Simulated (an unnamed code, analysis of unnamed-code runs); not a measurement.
## Mg_Sn in monolayer SrSn2As2: energy, spin and levels

We look for the structure, spin, formation energy and gap states of neutral Mg_Sn in monolayer SrSn2As2. Model: a cell of 45 host atoms with 1 Sn taken out and 1 Mg put in.

Calculated with the unnamed code; plane-wave PAW DFT, PBE; supercells relaxed in a periodic cell with vacuum, the primitive cell and the final single points with the Coulomb interaction cut along the normal.

Most raw output is cut from this account.

## (1) The structure

The cell holds 45 atoms: 9 Sr, 17 Sn, 18 As and 1 Mg. Cell: a = 12.547 Å, b = 12.547 Å, c = 41.000 Å, α = 90.0°, β = 90.0°, γ = 120.0°. It derives from SrSn2As2 (SrSn2As2 monolayer (from R-3m)), repeated 3×3×1. Vacuum lies along c. Nearest the centre at fractional (0.444, 0.556, 0.584): Mg23 at 0.00 Å, As14 at 2.81 Å, As29 at 2.81 Å, As9 at 2.81 Å, Sn8 at 4.18 Å, Sn28 at 4.18 Å, Sn3 at 4.18 Å, Sn43 at 4.18 Å.

Coordinates:

```xyz
45
Lattice="12.5466 0.0000 0.0000 -6.2733 10.8657 0.0000 0.0000 0.0000 41.0000" Properties=species:S:1:pos:R:3
Sr    2.0911    1.2073   20.5000
Sn    0.0000    0.0000   17.0457
Sn    0.0000    2.4146   23.9543
As    4.1822    0.0000   22.5146
As    0.0000    2.4146   18.4854
Sr    0.0000    4.8292   20.5000
Sn   -2.0911    3.6219   17.0457
Sn   -2.0911    6.0365   23.9543
As    2.0911    3.6219   22.5146
As   -2.0911    6.0365   18.4854
Sr   -2.0911    8.4511   20.5000
Sn   -4.1822    7.2438   17.0457
Sn   -4.1822    9.6584   23.9543
As    0.0000    7.2438   22.5146
As   -4.1822    9.6584   18.4854
Sr    6.2733    1.2073   20.5000
Sn    4.1822    0.0000   17.0457
Sn    4.1822    2.4146   23.9543
As    8.3644    0.0000   22.5146
As    4.1822    2.4146   18.4854
Sr    4.1822    4.8292   20.5000
Sn    2.0911    3.6219   17.0457
Mg    2.0911    6.0365   23.9543
As    6.2733    3.6219   22.5146
As    2.0911    6.0365   18.4854
Sr    2.0911    8.4511   20.5000
Sn    0.0000    7.2438   17.0457
Sn    0.0000    9.6584   23.9543
As    4.1822    7.2438   22.5146
As    0.0000    9.6584   18.4854
Sr   10.4555    1.2073   20.5000
Sn    8.3644    0.0000   17.0457
Sn    8.3644    2.4146   23.9543
As   12.5466    0.0000   22.5146
As    8.3644    2.4146   18.4854
Sr    8.3644    4.8292   20.5000
Sn    6.2733    3.6219   17.0457
Sn    6.2733    6.0365   23.9543
As   10.4555    3.6219   22.5146
As    6.2733    6.0365   18.4854
Sr    6.2733    8.4511   20.5000
Sn    4.1822    7.2438   17.0457
Sn    4.1822    9.6584   23.9543
As    8.3644    7.2438   22.5146
As    4.1822    9.6584   18.4854
```

The cell's shortest repeat is 12.5 Å.

## (2) The perfect sheet

One layer is cut from the bulk crystal and relaxed, atoms and in-plane cell, with the Coulomb interaction cut along the normal so that the layer doesn't feel its images.

The input, cell/input.yaml:

```yaml
crystal:
  lattice:
    - [4.204, 0.0, 0.0]
    - [-2.102, 3.640771, 0.0]
    - [0.0, 0.0, 30.667246]
  atoms:
    - { symbol: Sr, position: [0.6666667, 0.3333333, 0.5] }
    - { symbol: Sn, position: [0.0, 0.0, 0.391297] }
    - { symbol: Sn, position: [0.3333333, 0.6666667, 0.608703] }
    - { symbol: As, position: [1.0, 0.0, 0.564513] }
    - { symbol: As, position: [0.3333333, 0.6666667, 0.435487] }
  periodic: [true, true, false]
basis:
  ecutwfc: 420
  xc_grid: 2
hamiltonian:
  xc: pbe
kpoints:
  mp_grid: { grid: [9, 9, 1] }
scf:
  occupations: { method: fermi_dirac, width: 0.02 }
  max_iter: 60
relax:
  f_tol: 0.005
  max_steps: 60
  cell: {}
output:
  forces: true
checkpoint:
  write: "../cell.run"
  compress: false
  write_wavefunctions: false
  write_every: 100000
```

Launch:

```bash
$ dft run input.yaml --threads 4 --pin off --max-ram 10362MiB --backend cpu --events-out ev --progress --plain --runs-dir out
```

Run time: 25 s. Hardware: 4 threads of Arm Neoverse V2, shared host; peak memory 1.2 GiB; 83 s of CPU time.

The in-plane vectors went from 4.204 and 4.204 Å, as in the bulk, to 4.182 and 4.182 Å; the layer is 6.91 Å thick between its outer atoms.

## (3) Does the sheet stay flat and symmetric?

The defect-free supercell is relaxed from atoms displaced by 0.08 Å at random. A buckling or a charge-density wave of the sheet itself would otherwise be counted to the defect.

The input, pristine.relax/input.yaml:

```yaml
crystal:
  lattice:
    - [12.5466358719, 0.0, 0.0]
    - [-6.273317936, 10.8657053971, 0.0]
    - [0.0, 0.0, 19.0]
  atoms:
    - { symbol: Sr, position: [0.2222222222, 0.1111111111, 0.5] }
    - { symbol: Sn, position: [0.0, 0.0, 0.3181923228] }
    - { symbol: Sn, position: [0.1111111111, 0.2222222222, 0.6818076772] }
    - { symbol: As, position: [0.3333333333, 0.0, 0.606029488] }
[... 35 atom lines left out ...]
    - { symbol: As, position: [0.7777777778, 0.5555555556, 0.393970512] }
    - { symbol: Sr, position: [0.8888888889, 0.7777777778, 0.5] }
    - { symbol: Sn, position: [0.6666666667, 0.6666666667, 0.3181923228] }
    - { symbol: Sn, position: [0.7777777778, 0.8888888889, 0.6818076772] }
    - { symbol: As, position: [1.0, 0.6666666667, 0.606029488] }
    - { symbol: As, position: [0.7777777778, 0.8888888889, 0.393970512] }
basis:
  ecutwfc: 420
  xc_grid: 2
hamiltonian:
  xc: pbe
kpoints:
  mp_grid: { grid: [2, 2, 1] }
scf:
  occupations: { method: fermi_dirac, width: 0.01 }
  max_iter: 60
output:
  forces: true
relax:
  f_tol: 0.015
  max_steps: 100
  random_displacement: { amplitude: 0.08, seed: 6020 }
```

The job ended after 3.7 min (4 threads; peak memory 6 GiB).

A first try of the k-points missed the dense mesh's energy by 95 meV an atom, so the mesh was refined. At a 2×2×1 Γ-centred mesh the symmetric supercell lies within 3 meV an atom of the primitive cell's dense mesh.

It returns to the energy of the symmetric cell, so the symmetric sheet is kept as the host.

## (4) Band edges against the vacuum level

With the interaction cut along the normal, the potential far from the sheet is the zero of energy, so band edges and defect states of different cells share one scale, as long as a cell has no dipole along the normal.

The input, host/input.yaml:

```yaml
crystal:
  lattice:
    - [4.1822119573, 0.0, 0.0]
    - [-2.0911059787, 3.621901799, 0.0]
    - [0.0, 0.0, 41.0]
  atoms:
    - { symbol: Sr, position: [0.6666666667, 0.3333333333, 0.5] }
    - { symbol: Sn, position: [0.0, 0.0, 0.4157476618] }
    - { symbol: Sn, position: [0.3333333333, 0.6666666667, 0.5842523382] }
    - { symbol: As, position: [1.0, 0.0, 0.5491356164] }
    - { symbol: As, position: [0.3333333333, 0.6666666667, 0.4508643836] }
  periodic: [true, true, false]
basis:
  ecutwfc: 420
  xc_grid: 2
hamiltonian:
  xc: pbe
kpoints:
  mp_grid: { grid: [6, 6, 1] }
  band_path: { path: [VBM, CBM], npoints: 1 }
scf:
  occupations: { method: fixed }
  max_iter: 60
output:
  forces: true
  eigenvalues: true
  write_potential: true
  volumetric_format: npy
```

The job ended after 7.6 s (4 threads; peak memory 1.2 GiB).

The band edges were searched for over the zone, on the density of this mesh. The valence top lies 4.29 eV and the conduction bottom 3.41 eV below the vacuum level: a gap of 0.88 eV.

## (5) Relaxing the neutral defect

Atoms start from random displacements, so no symmetry is imposed. The relaxation runs in a plain periodic cell, 21 Å high against 41 Å with the cut-off, with 14 Å between the perfect sheet and its image; that is cheaper, but a defect with a dipole feels the field of its images there.

The input, q0.relax/input.yaml:

```yaml
crystal:
  lattice:
    - [12.54663587, 0.0, 0.0]
    - [-6.27331794, 10.8657054, 0.0]
    - [0.0, 0.0, 21.0]
  atoms:
    - { symbol: Sr, position: [0.22222222, 0.11111111, 0.5] }
    - { symbol: Sn, position: [0.0, 0.0, 0.33550734] }
    - { symbol: Sn, position: [0.11111111, 0.22222222, 0.66449266] }
    - { symbol: As, position: [0.33333333, 0.0, 0.59593144] }
    - { symbol: As, position: [0.11111111, 0.22222222, 0.40406856] }
    - { symbol: Sr, position: [0.22222222, 0.44444444, 0.5] }
    - { symbol: Sn, position: [0.0, 0.33333333, 0.33550734] }
    - { symbol: Sn, position: [0.11111111, 0.55555556, 0.66449266] }
[... 33 atom lines left out ...]
    - { symbol: Sn, position: [0.66666667, 0.66666667, 0.33550734] }
    - { symbol: Sn, position: [0.77777778, 0.88888889, 0.66449266] }
    - { symbol: As, position: [1.0, 0.66666667, 0.59593144] }
    - { symbol: As, position: [0.77777778, 0.88888889, 0.40406856] }
basis:
  ecutwfc: 420
  xc_grid: 2
hamiltonian:
  xc: pbe
kpoints:
  mp_grid: { grid: [2, 2, 1] }
scf:
  occupations: { method: fixed }
  max_iter: 60
output:
  forces: true
relax:
  f_tol: 0.03
  max_steps: 80
  random_displacement: { amplitude: 0.05, seed: 5970 }
```

The job ended after 7.5 min (4 threads; peak memory 6.5 GiB).

In the next tables energies count from the displaced start, and moves from the positions in the input.

Relaxation path:

| step | energy less that of the first step (eV) | largest force component (eV/Å) |
| --- | --- | --- |
| 1 | 0.0000 | 1.7560 |
| 2 | -0.5995 | 1.0804 |
| 3 | -0.7956 | 0.6389 |
| 4 | -0.8712 | 0.1018 |
| 5 | -0.8797 | 0.0327 |
| 6 | -0.8804 | 0.0070 |

The atoms that moved most (Å, from the sites as typed, ahead of the random displacement, the mean shift of all atoms taken out):

| atom | dx | dy | dz | length |
| --- | --- | --- | --- | --- |
| Mg23 | 0.000 | 0.000 | -0.642 | 0.642 |
| As14 | -0.045 | 0.026 | 0.035 | 0.063 |
| As29 | 0.045 | 0.026 | 0.035 | 0.063 |
| As9 | 0.000 | -0.052 | 0.034 | 0.063 |
| As25 | 0.000 | 0.000 | 0.033 | 0.033 |
| Sr1 | 0.000 | -0.005 | 0.027 | 0.028 |
| Sr41 | 0.005 | 0.003 | 0.027 | 0.028 |
| Sr11 | -0.005 | 0.003 | 0.027 | 0.028 |

Neighbours of the ideal centre at the end:

| atom | distance (Å) |
| --- | --- |
| Mg23 | 0.644 |
| As9 | 2.837 |
| As14 | 2.839 |
| As29 | 2.844 |
| Sn3 | 4.194 |
| Sn8 | 4.196 |
| Sn18 | 4.197 |
| Sn28 | 4.200 |
| Sn38 | 4.202 |
| Sn43 | 4.203 |
| Sr6 | 4.232 |
| Sr21 | 4.235 |
| Sr26 | 4.236 |

With the common shift of the atoms taken out, the largest displacement is 0.64 Å, and the sheet with its defect is 0.00 Å thicker than the perfect one.

## (6) Energies and states on the vacuum scale

Single points with the cut-off give energies without the images along the normal, and levels against the vacuum; the images in the plane remain.

The cell differs from the one that the last finished run ended in (c 21.000 → 41.000 Å).

The input, q0.point.pbe/input.yaml:

```yaml
crystal:
  lattice:
    - [12.54663587, 0.0, 0.0]
    - [-6.27331794, 10.8657054, 0.0]
    - [0.0, 0.0, 41.0]
  atoms:
    - { symbol: Sr, position: [0.2223589, 0.11090202, 0.50061048] }
    - { symbol: Sn, position: [0.00053242, 0.00014428, 0.41602291] }
    - { symbol: Sn, position: [0.11002893, 0.22140866, 0.58442183] }
[... 4 atom lines left out ...]
    - { symbol: Sn, position: [0.10999788, 0.55547325, 0.58442238] }
    - { symbol: As, position: [0.33131236, 0.32881152, 0.54992201] }
[... 4 atom lines left out ...]
    - { symbol: As, position: [0.33131186, 0.66935787, 0.54993136] }
[... 8 atom lines left out ...]
    - { symbol: Mg, position: [0.44481621, 0.55583366, 0.56853924] }
[... 5 atom lines left out ...]
    - { symbol: As, position: [0.67185498, 0.66935743, 0.54992801] }
[... 15 atom lines left out ...]
    - { symbol: As, position: [0.77840388, 0.88913305, 0.45119132] }
  periodic: [true, true, false]
basis:
  ecutwfc: 420
  xc_grid: 2
hamiltonian:
  xc: pbe
kpoints:
  mp_grid: { grid: [2, 2, 1] }
scf:
  occupations: { method: fixed }
  max_iter: 60
output:
  forces: true
  eigenvalues: true
  eigenstates: { localisation: true }
  populations: true
  band_densities: [{ bands: [v1, v1] }, { bands: [c1, c1] }]
  write_density: true
  write_potential: true
  volumetric_format: npy
checkpoint:
  write: "../q0.point.pbe.run"
  compress: false
  write_wavefunctions: false
  write_every: 100000
```

The job ended after 4.8 min (4 threads; peak memory 8.5 GiB; 19 min of CPU time).

With the cut-off the largest force on the relaxed structure is 0.009 eV/Å, so the structure stays at rest.

States next to the filling edge at the first k-point, on the run's own zero (eigenstates.tsv). The participation number counts the atoms that a state is spread over, of 45; bands count from 0.

| spin | band | energy (eV) | occupation | participation | largest share on | share |
| --- | --- | --- | --- | --- | --- | --- |
| both | 298 | -4.982 | 2.00 | 25.7 | Sn3 | 0.06 |
| both | 299 | -4.950 | 2.00 | 24.7 | As9 | 0.10 |
| both | 300 | -4.950 | 2.00 | 24.7 | As14 | 0.07 |
| both | 301 | -4.830 | 2.00 | 26.0 | As14 | 0.07 |
| both | 302 | -4.830 | 2.00 | 26.0 | As9 | 0.08 |
| both | 303 | -4.244 | 2.00 | 37.6 | As4 | 0.04 |
| both | 304 | -3.348 | 0.00 | 30.5 | Sn13 | 0.08 |
| both | 305 | -3.340 | 0.00 | 27.4 | Sn33 | 0.08 |
| both | 306 | -3.318 | 0.00 | 33.5 | Sn27 | 0.05 |
| both | 307 | -3.318 | 0.00 | 33.5 | Sn22 | 0.06 |
| both | 308 | -3.229 | 0.00 | 34.6 | Sn32 | 0.06 |

Under PBE at the first k-point of a 2×2×1 Γ-centred mesh, the highest filled state is spread over 38 of 45 atoms, and the lowest empty one, 0.90 eV above it, is spread over 31 of 45 atoms.

Valence electrons by atom (Löwdin), nearest atoms first, with the excess over far atoms of the same element, which can also hold differences between inequivalent host sites (the log counts sites from 0):

| atom | distance from the centre (Å) | electrons | excess |
| --- | --- | --- | --- |
| Mg23 | 0.64 | 8.653 | - |
| As9 | 2.84 | 16.114 | 0.310 |
| As14 | 2.84 | 16.114 | 0.310 |
| As29 | 2.84 | 16.114 | 0.310 |
| Sn3 | 4.19 | 13.799 | 0.010 |
| Sn8 | 4.20 | 13.799 | 0.010 |
| Sn18 | 4.20 | 13.799 | 0.010 |
| Sn28 | 4.20 | 13.799 | 0.010 |

Smooth density of the highest filled band in the ca plane at fractional y = 0.556, through the centre, with atoms of Sn and As and Mg within 0.45 Å of it.

Ten even steps from '0' (-0.11 × 1e-2 Å⁻³) to '9' (1.44 × 1e-2 Å⁻³), each cell a mean:
```
12110000000001222101111001110000000000000000
22211000000011222101111000100000000000000000
11100110011001111101110011110000000000000000
10012331133210000001100122211000000000000000
00014840278421000001111124321100000000000000
00125940299521000000011135321100000000000000
00013431366321000000001233211000000000000000
10001110122211011000000111110000000000000000
11110100000011111100110000000000000000000000
11110000000011121100111000000000000000000000
11111100011111111100111100000000000000000000
00001111122111011000111100000000000000000000
00001210133210000000111110000000000000000000
00011210133210000000111110000000000000000000
00001111122110000000111100000000000000000000
11111110011111111100111100000000000000000000
11110000000011111100111000000000000000000000
11110000000001111100110000000000000000000000
11001110111111111000000111110000000000000000
00012321244321000000001233211000000000000000
00124841399521000000011134321100000000000000
00025940189421000001011024321100000000000000
00012441244210000001101133211000000000000000
11101111011100111101110111111000000000000000
```
Columns run along c (16.0 Å, from fractional 0.39 to 0.78 of the cell), rows up along a (12.5 Å). Atoms in or near the plane, at fractional coordinates: Sn at (0.58, 0.11), As at (0.45, 0.11), Mg at (0.57, 0.44), As at (0.45, 0.44), Sn at (0.58, 0.78), As at (0.45, 0.78).

Smooth density of the lowest empty band in the ca plane at fractional y = 0.556, through the centre, with atoms of Sn and As and Mg within 0.45 Å of it.

Ten even steps from '0' (-0.20 × 1e-2 Å⁻³) to '9' (1.18 × 1e-2 Å⁻³), each cell a mean:
```
12222222222211112222222211111111111111111111
12222333322221112222222211111111111111111111
11122222222211122222222211111111111111111111
11112332111111122223322111111111111111111111
11124751211111112233322211111111111111111111
11125940221111112233322211111111111111111111
11123453221111112222221111111111111111111111
12222222222111112222211111111111111111111111
22222222222221112222211111111111111111111111
23333333222221122222211111111111111111111111
22222222222222233222111111111111111111111111
22222343212222334332111111111111111111111111
22224861222223344432111111111111111111111111
22225950222223344432121111111111111111111111
22223553212222344432111111111111111111111111
22222222222222233322111111111111111111111111
23332222222221122222211111111111111111111111
22333332222221112222211111111111111111111111
22222222222211112222111111111111111111111111
11122343222111112222221111111111111111111111
11124851221111112233322211111111111111111111
11125840211111112233322211111111111111111111
11123442111111122223322111111111111111111111
11112222222111122222222211111111111111111111
```
Columns run along c (16.0 Å, from fractional 0.39 to 0.78 of the cell), rows up along a (12.5 Å). Atoms in or near the plane, at fractional coordinates: Sn at (0.58, 0.11), As at (0.45, 0.11), Mg at (0.57, 0.44), As at (0.45, 0.44), Sn at (0.58, 0.78), As at (0.45, 0.78).

Valence density in the ca plane at fractional y = 0.556, through the centre, with atoms of Sn and As and Mg within 0.45 Å of it. It is the smooth field of the valence electrons, not physical close to the nuclei.

Values in e/Å³, 13 rows by 16 columns, each cell a mean:
```
 0  0  0  0  0  0  0  0  0  0  0  0  0  0  0  0
 0  0  0  0  0  0  0  0  0  0  0  0  0  0  0  0
 0  0 10  3  0  0  0  2  7  0  0  0  0  0  0  0
 0  0  3  1  0  0  0  1  3  0  0  0  0  0  0  0
 0  0  0  0  0  0  0  0  0  0  0  0  0  0  0  0
 0  0  0  0  0  0  0  0  0  0  0  0  0  0  0  0
 0  0  4  2  0  0  0  4  0  0  0  0  0  0  0  0
 0  0  8  3  0  0  0  8  1  0  0  0  0  0  0  0
 0  0  0  0  0  0  0  0  0  0  0  0  0  0  0  0
 0  0  0  0  0  0  0  0  0  0  0  0  0  0  0  0
 0  0  1  1  0  0  0  0  1  0  0  0  0  0  0  0
 0  0 11  4  0  0  0  2  8  0  0  0  0  0  0  0
 0  0  1  0  0  0  0  0  1  0  0  0  0  0  0  0
```
Columns run along c (16.0 Å, from fractional 0.39 to 0.78 of the cell), rows up along a (12.5 Å). Atoms in or near the plane, at fractional coordinates: Sn at (0.58, 0.11), As at (0.45, 0.11), Mg at (0.57, 0.44), As at (0.45, 0.44), Sn at (0.58, 0.78), As at (0.45, 0.78).

Formation energy from total energies, with Sn (alpha-Sn (diamond)) and Mg (hcp) as references:

| total moment (μB) | formation energy (eV) |
| --- | --- |
| 0 | -0.42 |

## (7) Results

```
valence top of the perfect sheet below vacuum                               : 4.29 eV
gap of the perfect sheet (PBE)                                              : 0.88 eV
largest displacement, common shift taken out                                : 0.64 Å
atoms nearest to the centre                                                 : Mg 0.64, As 2.84, As 2.84, As 2.84, Sn 4.19, Sn 4.20, Sn 4.20, Sn 4.20, Sn 4.20, Sn 4.20, Sr 4.23, Sr 4.23, Sr 4.24 Å
formation energy, elements as references (PBE)                              : -0.42 eV
moment of the lowest state among those obtained                             : 0 μB
levels over 0.1 eV inside the gap, on about a quarter of the atoms or fewer : 0
```

In words: Under PBE the neutral defect costs -0.42 eV against the perfect sheet and the elements' reference phases, so it is downhill from them, without spin polarisation, the only state obtained. At the first k-point no level inside the gap and clear of its edges is confined to about a quarter of the atoms or fewer. What this leaves open: the images lie 12.5 Å apart in the plane; semilocal functionals make the gap too small and spread bound carriers; Kohn–Sham levels are not transition levels, and excitons, strong in sheets, are left out; a free-standing sheet, no substrate.

[Logs are printed without paths, hosts, clocks, repeated set-up lines and the standing remarks that a program may print on its own settings, such as how far it seeks lower states.]

[Hosts, paths, dates, database ids (printed as entryN), source tags and the programs' standing remarks are cut or masked in the printed files.]

[Maps of the electrostatic potential energy from the unnamed code leave out the sawtooth potential of an applied field or a dipole correction, so their vacuum need not be flat.]
